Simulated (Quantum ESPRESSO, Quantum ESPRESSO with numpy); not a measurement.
# ZnGaAsSe: band edges against volume, part 3 of 3

How do the gap and the masses of ZnGaAsSe follow its volume? The cell was relaxed beforehand at this level; its volume lies 4.9 % under that of the starting entry.

Quantum ESPRESSO 7.5; DFT PBEsol, scalar-relativistic, plane waves, GBRV ultrasoft pseudopotentials.

So far, gap (eV): step 4 (band edges, V/V0 = 1) 0.740; step 8 (cell volume +2.0 %) 0.626; step 10 (cell volume -4.0 %) 0.982; step 12 (cell volume +4.0 %) 0.515; step 14 (cell volume -6.0 %) 1.11.

### 16. Band edges, V/V0 = 1.06

bands.in reads:

```
 &control
  verbosity = 'high'
    calculation='bands',
    prefix='x',
    outdir='./tmp',
    pseudo_dir='./pseudo',
 /
 &system
  nbnd = 35
    ibrav=0,
    nat=4,
    ntyp=4,
    ecutwfc=45.0,
    ecutrho=270.0,
    occupations='smearing',
    smearing='gaussian',
    degauss=0.001,
 /
 &electrons
  diago_full_acc = .true.
  diago_thr_init = 1.0d-9
    conv_thr=1.0d-10,
    mixing_beta=0.7,
    electron_maxstep=100,
 /
  ATOMIC_SPECIES
 Zn     65.3800  Zn.upf
 Ga     69.7230  Ga.upf
 As     74.9216  As.upf
 Se     78.9710  Se.upf
CELL_PARAMETERS angstrom
     2.033012452    1.173760454    6.665902398
    -2.033012452    1.173760454    6.665902398
     0.000000000   -2.347520407    6.665902486
ATOMIC_POSITIONS crystal
 Zn     0.998038288   0.998038288   0.998038288
 Ga     0.501515281   0.501515281   0.501515281
 As     0.874655623   0.874655623   0.874655623
 Se     0.375789809   0.375789809   0.375789809
K_POINTS crystal
 159
   0.000000000  0.000000000  0.000000000 1
   0.002588512 -0.002588512  0.000000000 1
   0.001494478  0.001494478 -0.002988956 1
   0.008487291  0.008487291  0.008487291 1
   0.002887110 -0.000773599 -0.002113511 1
   0.000773599 -0.002887110  0.002113511 1
   0.007831775  0.004171066  0.006001421 1
  -0.004171066 -0.007831775 -0.006001421 1
      [... 151 more points cut here ...]
```

Run with:

```sh
> OMP_NUM_THREADS=1 mpirun -n 8 pw.x -nk 8 -in bands.in > bands.out
```

What it wrote:

```text
[banner, memory and clock lines left out]
Program PWSCF v.7.5

     Atomic positions and unit cell read from directory:
     ./tmp/x.save/
     Atomic positions from file used, from input discarded

     Message from routine setup:
     using ibrav=0 with symmetry is DISCOURAGED, use correct ibrav instead

     G-vector sticks info

     bravais-lattice index     =            0
     lattice parameter (alat)  =      13.3563  a.u.
     unit-cell volume          =     644.0599 (a.u.)^3
     number of atoms/cell      =            4
     number of atomic types    =            4
[...]
14.1027  14.3280  16.2861

          k = 0.0000 0.0090-0.0000 (  3294 PWs)   bands (ev):

[...]
14.1027  14.3280  16.2861

          k = 0.0000 0.0000 0.0090 (  3285 PWs)   bands (ev):

[...]
14.1011  14.3284  16.2844

     [... levels at further points cut ...]
          k = 0.0195-0.0195-0.0195 (  3296 PWs)   bands (ev):

[...]
-0.4525  -0.3704  -0.3704   0.3473   4.9567   4.9702   5.9642   6.1030
     6.1529   6.6589   7.6426  10.5120  10.5254  10.6372  11.7629  11.7764
    14.1066  14.3460  16.2744

     XML data file, pseudopotentials, collected wavefunctions
```

The job ended after 38 s (8 MPI ranks of AMD EPYC 9R14 (Zen 4), shared host; peak memory 0.17 GiB).

Principal masses from central differences at 0.008 and 0.03 1/Å; none where several bands meet, where no mass tensor could be fitted or where the gap at the point is too small for a parabola; 0.04 and 0.08 1/Å away from Γ, extrapolated to zero step, since the plane-wave count jumps with k. Band extrema:

| band | point | k1 | k2 | k3 | valleys in the zone | degeneracy | E - E_VBM (eV) | direct gap there (eV) | m1 (m_e) | m2 (m_e) | m3 (m_e) | DOS mass of one valley (m_e) | conductivity mass (m_e) | non-parabolicity (1/eV) |
| --- | --- | --- | --- | --- | --- | --- | --- | --- | --- | --- | --- | --- | --- | --- |
| conduction | Γ | 0 | 0 | 0 | 1 | 1 | 0.4095 | 0.4095 | 0.0284 | 0.0284 | 0.0429 | 0.0326 | 0.032 | 2.1 |
| conduction | F | 0 | 0.5 | 0.5 | 3 | 1 | 1.246 | 2.095 | 0.138 | 0.156 | 0.837 | 0.262 | 0.202 | - |
| valence | Γ | 0 | 0 | 0 | 1 | 2 | 0 | 0.4095 | - | - | - | - | - | - |

The gap is 0.409 eV, -331 meV against the first member of the series.

### 17. Cell, V/V0 = 0.91

The cell differs from the one that the last finished run ended in (a 7.067 → 6.717 Å, b 7.067 → 6.717 Å, c 7.067 → 6.717 Å).

relax.in reads:

```
 &control
    calculation='vc-relax',
    prefix='x',
    outdir='./tmp',
    pseudo_dir='./pseudo',
    tprnfor=.true.,
    tstress=.true.,
    forc_conv_thr=1.5d-04,
    etot_conv_thr=1.0d-06,
    nstep=40,
 /
 &system
    ibrav=0,
    nat=4,
    ntyp=4,
    ecutwfc=45.0,
    ecutrho=270.0,
    occupations='smearing',
    smearing='gaussian',
    degauss=0.001,
 /
 &electrons
    conv_thr=1.0d-10,
    mixing_beta=0.7,
    electron_maxstep=100,
 /
 &ions
 /
 &cell
    press_conv_thr=0.1,
    cell_dofree='shape',
 /
ATOMIC_SPECIES
 Zn     65.3800  Zn.upf
 Ga     69.7230  Ga.upf
 As     74.9216  As.upf
 Se     78.9710  Se.upf
CELL_PARAMETERS angstrom
     1.932091972    1.115493979    6.336055361
    -1.932091972    1.115493979    6.336055361
     0.000000000   -2.230987481    6.336055445
ATOMIC_POSITIONS crystal
 Zn     0.998147583   0.998147583   0.998147583
 Ga     0.501438583   0.501438583   0.501438583
 As     0.874745409   0.874745409   0.874745409
 Se     0.375667425   0.375667425   0.375667425
K_POINTS automatic
 9 9 9 0 0 0
```

Run with:

```sh
> OMP_NUM_THREADS=1 mpirun -n 8 pw.x -nk 8 -in relax.in > relax.out
```

What it wrote:

```text
[banner, memory and clock lines left out]
Program PWSCF v.7.5

     Message from routine setup:
     using ibrav=0 with symmetry is DISCOURAGED, use correct ibrav instead

     G-vector sticks info

     bravais-lattice index     =            0
     lattice parameter (alat)  =      12.6940  a.u.
     unit-cell volume          =     552.9193 (a.u.)^3
     number of atoms/cell      =            4
     number of atomic types    =            4
[...]
atom    4 type  4   force =     0.00000000   -0.00000000   -0.00002070

     Total force =     0.000087     Total SCF correction =     0.000003

     Computing stress (Cartesian axis) and pressure

          total   stress  (Ry/bohr**3)                   (kbar)     P=       79.11
[...]
0.00000000   0.00053809  -0.00000000            0.00       79.16       -0.00
  -0.00000000  -0.00000000   0.00053715           -0.00       -0.00       79.02

     XML data file, charge density, pseudopotentials, collected wavefunctions
[key lines of the parts left out:]
!    total energy              =    -959.64348551 Ry
the Fermi energy is     9.1798 ev
convergence has been achieved in  17 iterations
```

Run time: 3.1 min. Hardware: 8 MPI ranks; peak memory 0.17 GiB; 25 min of CPU time.

The pressure is 7.91 GPa.

### 18. Band edges, V/V0 = 0.91

bands.in reads:

```
 &control
  verbosity = 'high'
    calculation='bands',
    prefix='x',
    outdir='./tmp',
    pseudo_dir='./pseudo',
 /
 &system
  nbnd = 35
    ibrav=0,
    nat=4,
    ntyp=4,
    ecutwfc=45.0,
    ecutrho=270.0,
    occupations='smearing',
    smearing='gaussian',
    degauss=0.001,
 /
 &electrons
  diago_full_acc = .true.
  diago_thr_init = 1.0d-9
    conv_thr=1.0d-10,
    mixing_beta=0.7,
    electron_maxstep=100,
 /
  ATOMIC_SPECIES
 Zn     65.3800  Zn.upf
 Ga     69.7230  Ga.upf
 As     74.9216  As.upf
 Se     78.9710  Se.upf
CELL_PARAMETERS angstrom
     1.932049351    1.115469372    6.336334913
    -1.932049351    1.115469372    6.336334913
     0.000000000   -2.230938266    6.336334997
ATOMIC_POSITIONS crystal
 Zn     0.998371297   0.998371297   0.998371297
 Ga     0.501265476   0.501265476   0.501265476
 As     0.874915737   0.874915737   0.874915737
 Se     0.375446490   0.375446490   0.375446490
K_POINTS crystal
 159
   0.000000000  0.000000000  0.000000000 1
   0.002459962 -0.002459962  0.000000000 1
   0.001420260  0.001420260 -0.002840519 1
   0.008067672  0.008067672  0.008067672 1
   0.002743731 -0.000735180 -0.002008550 1
   0.000735180 -0.002743731  0.002008550 1
   0.007444161  0.003965250  0.005704706 1
  -0.003965250 -0.007444161 -0.005704706 1
      [... 151 more points cut here ...]
```

Run with:

```sh
> OMP_NUM_THREADS=1 mpirun -n 8 pw.x -nk 8 -in bands.in > bands.out
```

What it wrote:

```text
[banner, memory and clock lines left out]
Program PWSCF v.7.5

     Atomic positions and unit cell read from directory:
     ./tmp/x.save/
     Atomic positions from file used, from input discarded

     Message from routine setup:
     using ibrav=0 with symmetry is DISCOURAGED, use correct ibrav instead

     G-vector sticks info

     bravais-lattice index     =            0
     lattice parameter (alat)  =      12.6940  a.u.
     unit-cell volume          =     552.9193 (a.u.)^3
     number of atoms/cell      =            4
     number of atomic types    =            4
[...]
16.3459  16.9737  19.0722

          k =-0.0000 0.0086 0.0000 (  2815 PWs)   bands (ev):

[...]
16.3459  16.9737  19.0722

          k = 0.0000 0.0000 0.0086 (  2815 PWs)   bands (ev):

[...]
16.3445  16.9736  19.0740

     [... levels at further points cut ...]
          k = 0.0185-0.0185-0.0185 (  2818 PWs)   bands (ev):

[...]
1.0506   1.1873   1.1874   1.4630   6.7569   6.7710   8.0406   8.1790
     8.2042   9.5546   9.9951  12.6015  12.6173  12.6536  13.7409  13.7553
    16.3576  16.9896  19.0078

     XML data file, pseudopotentials, collected wavefunctions
```

Run time: 43 s. Hardware: 8 MPI ranks; peak memory 0.17 GiB; 5.7 min of CPU time.

Principal masses from central differences at 0.008 and 0.03 1/Å; none where several bands meet, where no mass tensor could be fitted or where the gap at the point is too small for a parabola; 0.04 and 0.08 1/Å away from Γ, extrapolated to zero step, since the plane-wave count jumps with k. Band extrema:

| band | point | k1 | k2 | k3 | valleys in the zone | degeneracy | E - E_VBM (eV) | direct gap there (eV) | m1 (m_e) | m2 (m_e) | m3 (m_e) | DOS mass of one valley (m_e) | conductivity mass (m_e) | non-parabolicity (1/eV) |
| --- | --- | --- | --- | --- | --- | --- | --- | --- | --- | --- | --- | --- | --- | --- |
| conduction | Γ | 0 | 0 | 0 | 1 | 1 | 1.302 | 1.302 | 0.0805 | 0.0805 | 0.0835 | 0.0815 | 0.0815 | 0.91 |
| conduction | F | 0 | 0.5 | 0.5 | 3 | 1 | 1.438 | 2.523 | 0.188 | 0.216 | 0.452 | 0.264 | 0.246 | - |
| valence | Γ | 0 | 0 | 0 | 1 | 2 | 0 | 1.302 | - | - | - | - | - | - |

The gap is 1.302 eV, +562 meV against the first member of the series.

### 19. Cell, V/V0 = 0.88

The cell differs from the one that the last finished run ended in (a 6.718 → 6.643 Å, b 6.718 → 6.643 Å, c 6.718 → 6.643 Å).

Edit relax.in of step 17 so:

```diff
@@ -38,5 +38,5 @@
 CELL_PARAMETERS angstrom
-     1.932091972    1.115493979    6.336055361
-    -1.932091972    1.115493979    6.336055361
-     0.000000000   -2.230987481    6.336055445
+     1.910622506    1.103098575    6.265648918
+    -1.910622506    1.103098575    6.265648918
+     0.000000000   -2.206196679    6.265649001
 ATOMIC_POSITIONS crystal
```

Run with:

```sh
> OMP_NUM_THREADS=1 mpirun -n 8 pw.x -nk 8 -in relax.in > relax.out
```

What it wrote:

```text
[banner, memory and clock lines left out]
Program PWSCF v.7.5

     Message from routine setup:
     using ibrav=0 with symmetry is DISCOURAGED, use correct ibrav instead

     G-vector sticks info

     bravais-lattice index     =            0
     lattice parameter (alat)  =      12.5529  a.u.
     unit-cell volume          =     534.6912 (a.u.)^3
     number of atoms/cell      =            4
     number of atomic types    =            4
[...]
atom    4 type  4   force =    -0.00000000   -0.00000000   -0.00009243

     Total force =     0.000150     Total SCF correction =     0.000003

     Computing stress (Cartesian axis) and pressure

          total   stress  (Ry/bohr**3)                   (kbar)     P=      115.78
[...]
0.00000000   0.00078716   0.00000000            0.00      115.80        0.00
   0.00000000   0.00000000   0.00078680            0.00        0.00      115.74

     XML data file, charge density, pseudopotentials, collected wavefunctions
[key lines of the parts left out:]
!    total energy              =    -959.63098066 Ry
the Fermi energy is     9.6946 ev
convergence has been achieved in  16 iterations
```

Elapsed: 3.1 min, on 8 MPI ranks; peak memory 0.17 GiB.

The pressure is 11.58 GPa.

### 20. Band edges, V/V0 = 0.88

bands.in reads:

```
 &control
  verbosity = 'high'
    calculation='bands',
    prefix='x',
    outdir='./tmp',
    pseudo_dir='./pseudo',
 /
 &system
  nbnd = 35
    ibrav=0,
    nat=4,
    ntyp=4,
    ecutwfc=45.0,
    ecutrho=270.0,
    occupations='smearing',
    smearing='gaussian',
    degauss=0.001,
 /
 &electrons
  diago_full_acc = .true.
  diago_thr_init = 1.0d-9
    conv_thr=1.0d-10,
    mixing_beta=0.7,
    electron_maxstep=100,
 /
  ATOMIC_SPECIES
 Zn     65.3800  Zn.upf
 Ga     69.7230  Ga.upf
 As     74.9216  As.upf
 Se     78.9710  Se.upf
CELL_PARAMETERS angstrom
     1.910754956    1.103175045    6.264780298
    -1.910754956    1.103175045    6.264780298
     0.000000000   -2.206349620    6.264780381
ATOMIC_POSITIONS crystal
 Zn     0.998481973   0.998481973   0.998481973
 Ga     0.501193013   0.501193013   0.501193013
 As     0.874971028   0.874971028   0.874971028
 Se     0.375352986   0.375352986   0.375352986
K_POINTS crystal
 159
   0.000000000  0.000000000  0.000000000 1
   0.002432849 -0.002432849  0.000000000 1
   0.001404606  0.001404606 -0.002809212 1
   0.007976566  0.007976566  0.007976566 1
   0.002713490 -0.000727077 -0.001986413 1
   0.000727077 -0.002713490  0.001986413 1
   0.007360568  0.003920000  0.005640284 1
  -0.003920000 -0.007360568 -0.005640284 1
      [... 151 more points cut here ...]
```

Run with:

```sh
> OMP_NUM_THREADS=1 mpirun -n 8 pw.x -nk 8 -in bands.in > bands.out
```

What it wrote:

```text
[banner, memory and clock lines left out]
Program PWSCF v.7.5

     Atomic positions and unit cell read from directory:
     ./tmp/x.save/
     Atomic positions from file used, from input discarded

     Message from routine setup:
     using ibrav=0 with symmetry is DISCOURAGED, use correct ibrav instead

     G-vector sticks info

     bravais-lattice index     =            0
     lattice parameter (alat)  =      12.5529  a.u.
     unit-cell volume          =     534.6912 (a.u.)^3
     number of atoms/cell      =            4
     number of atomic types    =            4
[...]
16.8635  17.6042  19.6433

          k = 0.0000 0.0085-0.0000 (  2743 PWs)   bands (ev):

[...]
16.8635  17.6042  19.6433

          k =-0.0000 0.0000 0.0085 (  2743 PWs)   bands (ev):

[...]
16.8620  17.6041  19.6450

     [... levels at further points cut ...]
          k = 0.0183-0.0183-0.0183 (  2738 PWs)   bands (ev):

[...]
1.3867   1.5466   1.5468   1.7412   7.1936   7.2078   8.5396   8.6805
     8.7029  10.2447  10.5762  13.0979  13.1148  13.1380  14.2100  14.2246
    16.8762  17.6201  19.5779

     XML data file, pseudopotentials, collected wavefunctions
```

It took 35 s on 8 MPI ranks; peak memory 0.17 GiB.

Principal masses from central differences at 0.008 and 0.03 1/Å; none where several bands meet, where no mass tensor could be fitted or where the gap at the point is too small for a parabola; 0.04 and 0.08 1/Å away from Γ, extrapolated to zero step, since the plane-wave count jumps with k. Band extrema:

| band | point | k1 | k2 | k3 | valleys in the zone | degeneracy | E - E_VBM (eV) | direct gap there (eV) | m1 (m_e) | m2 (m_e) | m3 (m_e) | DOS mass of one valley (m_e) | conductivity mass (m_e) | non-parabolicity (1/eV) |
| --- | --- | --- | --- | --- | --- | --- | --- | --- | --- | --- | --- | --- | --- | --- |
| conduction | Γ | 0 | 0 | 0 | 1 | 1 | 1.499 | 1.499 | 0.0903 | 0.0965 | 0.0965 | 0.0944 | 0.0944 | 0.89 |
| conduction | F | 0 | 0.5 | 0.5 | 3 | 1 | 1.439 | 2.582 | 0.192 | 0.289 | 0.474 | 0.297 | 0.278 | - |
| valence | Γ | 0 | 0 | 0 | 1 | 2 | 0 | 1.499 | - | - | - | - | - | - |

The gap is 1.439 eV, +699 meV against the first member of the series.

### 21. The series

This step: DFT PBEsol, scalar-relativistic, plane waves, GBRV ultrasoft pseudopotentials (Quantum ESPRESSO with numpy post-processing).

Volume imposed, shape and ions relaxed. Series, by row:

| V/V0 | strain of the first free axis | strain of the second free axis | pressure (GPa) | volume (Å³/atom) | gap (eV) | VBM | CBM | electron conductivity mass (m_e) | hole conductivity mass (m_e) |
| --- | --- | --- | --- | --- | --- | --- | --- | --- | --- |
| 0.88 | - | - | 11.58 | 19.81 | 1.439 | Γ | F | 0.278 | 0.456 |
| 0.91 | - | - | 7.91 | 20.48 | 1.302 | Γ | Γ | 0.0815 | 0.474 |
| 0.94 | - | - | 4.81 | 21.16 | 1.108 | Γ | Γ | 0.0709 | 0.492 |
| 0.96 | - | - | 3.02 | 21.61 | 0.9817 | Γ | Γ | 0.0642 | 0.505 |
| 0.98 | - | - | 1.42 | 22.06 | 0.8595 | Γ | Γ | 0.0576 | 0.518 |
| 1 | - | - | -0.01 | 22.51 | 0.7401 | Γ | Γ | 0.0511 | 0.529 |
| 1.02 | - | - | -1.29 | 22.96 | 0.6256 | Γ | Γ | 0.0447 | 0.542 |
| 1.04 | - | - | -2.44 | 23.41 | 0.5152 | Γ | Γ | 0.0383 | 0.551 |
| 1.06 | - | - | -3.46 | 23.86 | 0.4095 | Γ | Γ | 0.032 | 0.564 |

### 22. Results

| Item | Value |
| --- | --- |
| V/V0 = 0.88 | gap 1.439 eV, electron conductivity mass 0.278 mₑ, pressure 11.6 GPa |
| V/V0 = 0.91 | gap 1.302 eV, electron conductivity mass 0.0815 mₑ, pressure 7.9 GPa |
| V/V0 = 0.94 | gap 1.108 eV, electron conductivity mass 0.0709 mₑ, pressure 4.8 GPa |
| V/V0 = 0.96 | gap 0.982 eV, electron conductivity mass 0.0642 mₑ, pressure 3.0 GPa |
| V/V0 = 0.98 | gap 0.860 eV, electron conductivity mass 0.0576 mₑ, pressure 1.4 GPa |
| V/V0 = 1 | gap 0.740 eV, electron conductivity mass 0.0511 mₑ, pressure 0.0 GPa |
| V/V0 = 1.02 | gap 0.626 eV, electron conductivity mass 0.0447 mₑ, pressure -1.3 GPa |
| V/V0 = 1.04 | gap 0.515 eV, electron conductivity mass 0.0383 mₑ, pressure -2.4 GPa |
| V/V0 = 1.06 | gap 0.409 eV, electron conductivity mass 0.032 mₑ, pressure -3.5 GPa |

What this shows: A parabola through the 5 volumes nearest rest with the conduction minimum at Γ gives dE_g/dlnV = -5.83 eV at V/V0 = 1, and the pressures give a bulk modulus of 68 GPa there, so the gap moves by 86 meV/GPa. The structure type is kept, and no dislocations or phase changes relieve the strain. Masses in the series are curvatures where the edge is a single band and thermal averages where it is degenerate or crowded, so they are not all alike in kind. Semilocal functionals usually give gaps that are too small, and light masses that are too light along with them. Spin–orbit coupling is left out, which can shift and split bands of the heavier elements.

[Launcher and loader lines and one remark on files are left out of these logs.]

[Logs are printed without paths, hosts, clocks, repeated set-up lines and the standing remarks that a program may print on its own settings, such as how far it seeks lower states.]

[Hosts, paths, dates, database ids (printed as entryN), source tags and the programs' standing remarks are cut or masked in the printed files.]
